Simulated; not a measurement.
# Screened on-site repulsion U and Hund's J of the V t₂g orbitals in LiVO₂

In layered LiVO₂ each V³⁺ ion keeps two electrons in its t₂g orbitals. A lattice model of these electrons, used to ask whether they localise and how they bond on the triangular V layers, needs two energies: the cost $U$ of putting two electrons on one site, and the exchange $J$ that favours parallel spins. Both must be screened by all the electrons the model leaves out. The aim here is to estimate that screening from a dielectric function, before any full constrained-RPA value of $U$ or $J$ is consulted.

## From the bare to the screened repulsion

Constrained RPA defines

$$U=\langle\phi\phi|\varepsilon_r^{-1}v|\phi\phi\rangle ,$$

where $v$ is the Coulomb interaction and $\varepsilon_r$ omits transitions inside the t₂g bands, since the lattice model will treat those itself.

The first approximation replaces the orbital density by a spherical Gaussian with $|f(q)|^2=e^{-\sigma^2q^2}$. The second replaces the crystal by a homogeneous medium, so that $\varepsilon_r$ depends only on the wavenumber $q$. The angular integration then leaves

$$U=\frac{2}{\pi}\,\frac{e^2}{4\pi\varepsilon_0}\int_0^\infty |f(q)|^2\,\varepsilon_r^{-1}(q)\,dq .$$

Without screening, $\varepsilon_r=1$ and the integral gives

$$V_0=\frac{e^2/4\pi\varepsilon_0}{\sqrt\pi\,\sigma},$$

which fixes $\sigma$ once $V_0$ is known.

For the medium, an interpolation formula is assumed:

$$\varepsilon_r(q)=1+\left[\frac{1}{\varepsilon_r(0)-1}+\frac{q^2}{q_{TF}^2}+\left(\frac{\hbar^2q^2/2m_0}{\hbar\omega_p}\right)^2\right]^{-1}.$$

The first term gives the right long-wave limit, the second has the Thomas-Fermi form, and the third gives the response of free electrons at large $q$.

| quantity | symbol | value | unit | origin |
| --- | --- | --- | --- | --- |
| volume of the cell | $V$ | 34.33 | Å³ | from the cell |
| valence electrons in the cell: 1 Li × 1 + 1 V × 5 + 2 O × 6 | $N$ | 18 | – | counted from the periodic table |
| bare on-site repulsion, mean over the orbitals of the metal shell | $V_0$ | 16.61 | eV | computed [1] |
| bare Hund exchange | $J_0$ | 0.587 | eV | computed [1] |
| long-wave limit of the constrained inverse dielectric function | $\varepsilon_r^{-1}(0)$ | 0.231 | – | computed [1] |

[1] Computed: unnamed code, constrained RPA on LDA, plane waves, PAW.

Constants: $\hbar^2/2m_0$ = 3.81 eV Å²; $e^2/4\pi\varepsilon_0$ = 14.4 eV Å; $a_B$ = 0.52918 Å.

The bare energies and the long-wave limit are computed values from constrained RPA on LDA. The estimate therefore tests only the step from long-wave screening to screening on one site.

## Simple division

If the long-wave screening held at every $q$, it would come out of the integral as a factor:

$$U^{(0)}=V_0\,\varepsilon_r^{-1}(0)=16.61\ \text{eV}\times0.231=3.84\ \text{eV}.$$

The corresponding dielectric constant is $\varepsilon_r(0)=1/0.231=4.33$.

## Screening that weakens at short distance

The width of the orbital is

$$\sigma=\frac{14.4\ \text{eV Å}}{\sqrt\pi\times16.61\ \text{eV}}=0.4891\ \text{Å}.$$

The medium is given the mean valence density of the crystal,

$$n=\frac{N}{V}=\frac{18}{34.33\ \text{Å}^3}=0.5243\ \text{Å}^{-3}.$$

Its plasma energy and Thomas-Fermi wavenumber are

$$\hbar\omega_p=\sqrt{8\pi n\,\frac{e^2}{4\pi\varepsilon_0}\,\frac{\hbar^2}{2m_0}}=\sqrt{13.18\times14.4\times3.81}\ \text{eV}=26.89\ \text{eV},$$

$$q_{TF}=\sqrt{\frac{4(3\pi^2n)^{1/3}}{\pi a_B}}=\sqrt{\frac{4\times(15.52)^{1/3}}{1.662}}\ \text{Å}^{-1}=2.450\ \text{Å}^{-1}.$$

The integral is evaluated by the midpoint rule from 0 to 5.5 Å⁻¹, in intervals of 0.5 Å⁻¹. Beyond that range the form factor is negligible.

form factor and single-pole inverse dielectric function at the centres of intervals of 0.5 1/Å (from the two formulas):

| q (1/Å) | exp(−σ²q²) | 1/ε(q) | product |
| --- | --- | --- | --- |
| 0.25 | 0.985 | 0.237 | 0.233 |
| 0.75 | 0.874 | 0.286 | 0.250 |
| 1.25 | 0.688 | 0.379 | 0.261 |
| 1.75 | 0.481 | 0.500 | 0.240 |
| 2.25 | 0.298 | 0.624 | 0.186 |
| 2.75 | 0.164 | 0.730 | 0.120 |
| 3.25 | 0.0799 | 0.811 | 0.0648 |
| 3.75 | 0.0346 | 0.869 | 0.0301 |
| 4.25 | 0.0133 | 0.908 | 0.0121 |
| 4.75 | 0.00453 | 0.935 | 0.00423 |
| 5.25 | 0.00137 | 0.953 | 0.00130 |

The products in the last column add up to 1.40, so

$$U^{(1)}=\frac{2}{\pi}\times14.4\ \text{eV Å}\times1.40\times0.5\ \text{Å}^{-1}=6.42\ \text{eV}.$$

This lies 2.58 eV above the simple division, because much of the orbital's form factor sits at wavenumbers where the medium screens poorly.

## Which value to trust for U

The homogeneous medium omits the local fields of the crystal. A charge added to a V t₂g orbital acts on the V–O bonds around it, and part of the responding charge comes from V d states of nearly the same size as the orbital. Such a response screens at short distance too, so the homogeneous model should give too large a $U$.

Simple division makes two errors of opposite sign: it keeps full long-wave screening at short distance, which lowers $U$, and it ignores the extra local response, which raises it. That they nearly cancel is not derived here. The choice rests on general experience with t₂g models of early 3d oxides, where constrained RPA usually leaves roughly a fifth to a quarter of the bare repulsion. If simple division proves close, the cancellation is the reason.

## Hund's exchange

$J$ is the self-interaction of the overlap density $\phi_a\phi_b$ of two different orbitals. Orthogonality makes its total charge zero, so its form factor vanishes at $q=0$, where screening is strongest.

The simplest squared form factor of this kind, $q^2e^{-\sigma^2q^2}$, peaks at

$$q_J=\frac1\sigma=\frac{1}{0.4891\ \text{Å}}=2.04\ \text{Å}^{-1}.$$

That form describes a dipole. The V site is a centre of inversion and the t₂g orbitals are even, so the dipole is absent. The overlap density starts with a quadrupole, whose squared form factor goes as $q^4e^{-\sigma^2q^2}$ and peaks at $\sqrt2/\sigma$. The next part goes as $q^8e^{-\sigma^2q^2}$ and peaks at $2/\sigma=2q_J$.

At $2q_J$ the first two terms in the bracket of $\varepsilon_r$ add up to 3.074, and the third is $2.359^2=5.563$. Hence

$$J^{(1)}=\frac{0.587\ \text{eV}}{1+1/(3.074+5.563)}=0.53\ \text{eV}.$$

This treats the whole overlap density as its higher part. The quadrupole peak lies near 2.9 Å⁻¹, where the table gives an inverse dielectric function of about 0.75 and thus $J\approx0.75\times0.587\ \text{eV}\approx0.44\ \text{eV}$. With equal weights assumed for the two parts,

$$J\approx\frac{0.44+0.53}{2}\ \text{eV}\approx0.49\ \text{eV}.$$

## Committed values

- **U by simple division: 3.8 ± 1 eV.** This is the value committed for the constrained-RPA $U$. The error bar covers an incomplete cancellation of the two errors.
- **U by the homogeneous model: 6.4 eV, with a one-sided error.** The constrained-RPA $U$ is expected about 1.6 to 3.6 eV lower, because local fields are missing.
- **J: 0.49 ± 0.06 eV.** The bar covers the unknown weights of the two parts, the use of one wavenumber for each, and the Gaussian shape of the orbital.

Screening is thus expected to leave a little under a quarter of the bare repulsion but about five sixths of the bare exchange. The repulsion acts between net charges, which the surrounding electrons screen well at long range. The exchange comes from a neutral density that varies within the ion, too finely for those electrons to follow.

## Against the full calculation

| quantity | by hand | reference | unit | hand value less reference |
| --- | --- | --- | --- | --- |
| simple division, against the constrained-RPA U | 3.84 | 4.13 (a) | eV | −0.29 (−7.0 %) |
| homogeneous model, against the same | 6.42 | 4.13 (a) | eV | +2.29 (+55 %) |
| J, against the constrained-RPA J | 0.53 | 0.44 (a) | eV | +0.0900 (+20 %) |

(a) Full calculation, as in [1].

All three committed ranges held, though not equally well. The reference is a constrained-RPA calculation on LDA, not a measurement; its crystal structure goes back to an entry of the Crystallography Open Database.

For $U$, simple division is 0.29 eV too low, well inside a wide bar of 1 eV. It was chosen over the homogeneous model because of the usual ratio of screened to bare repulsion in such oxides, which already held much of the answer. The hit also rests on cancellation. Letting the screening fade with $q$ raised $U$ by 2.58 eV, and the full calculation takes back 2.29 eV of that. The likely cause is the one argued beforehand: the orbital sits where the electron density and the local polarisability are far above the cell's mean.

For $J$, the table lists the 0.53 eV found at the single wavenumber $2q_J$. The committed value was 0.49 eV, which is 0.05 eV too high and only just inside its bar of 0.06 eV. The equal weights were a poor choice: in atomic d shells the quadrupole carries roughly two thirds of the t₂g exchange, which would have given about 0.47 eV. The remaining 0.03 eV may come from local screening, which was allowed for in $U$ but wrongly left out of the error bar for $J$. The Gaussian shape could matter as much. The quadrupole value alone matches the reference, but with local screening missing that is no proof that the higher part is negligible.

## What this says of LiVO₂

About a quarter of the bare repulsion survives, as expected, but only three quarters of the bare exchange, not five sixths. The remark that the overlap density varies too finely for the other electrons to follow was therefore too strong: they follow it in part. Part of the screening on a V site is local, and a medium with the crystal's mean density misses it.

The computed $U$ is well above the width of the t₂g bands, roughly 2.5 eV in the same calculation, so localised electrons are plausible, and $J$ favours parallel spins on each V³⁺ ion. Both values belong to the chosen orbitals and energy window and to a non-magnetic state. $U$ is also the zero-frequency value; above the plasmon energy it rises towards $V_0$.

Run time: 8.7 min on 8 threads of Arm Neoverse V2, shared host (SCF and constrained RPA, LDA, LiVO2, 4 atoms, k-mesh 8×8×8, cutoff 420 eV, screening k-mesh 8×8×8).
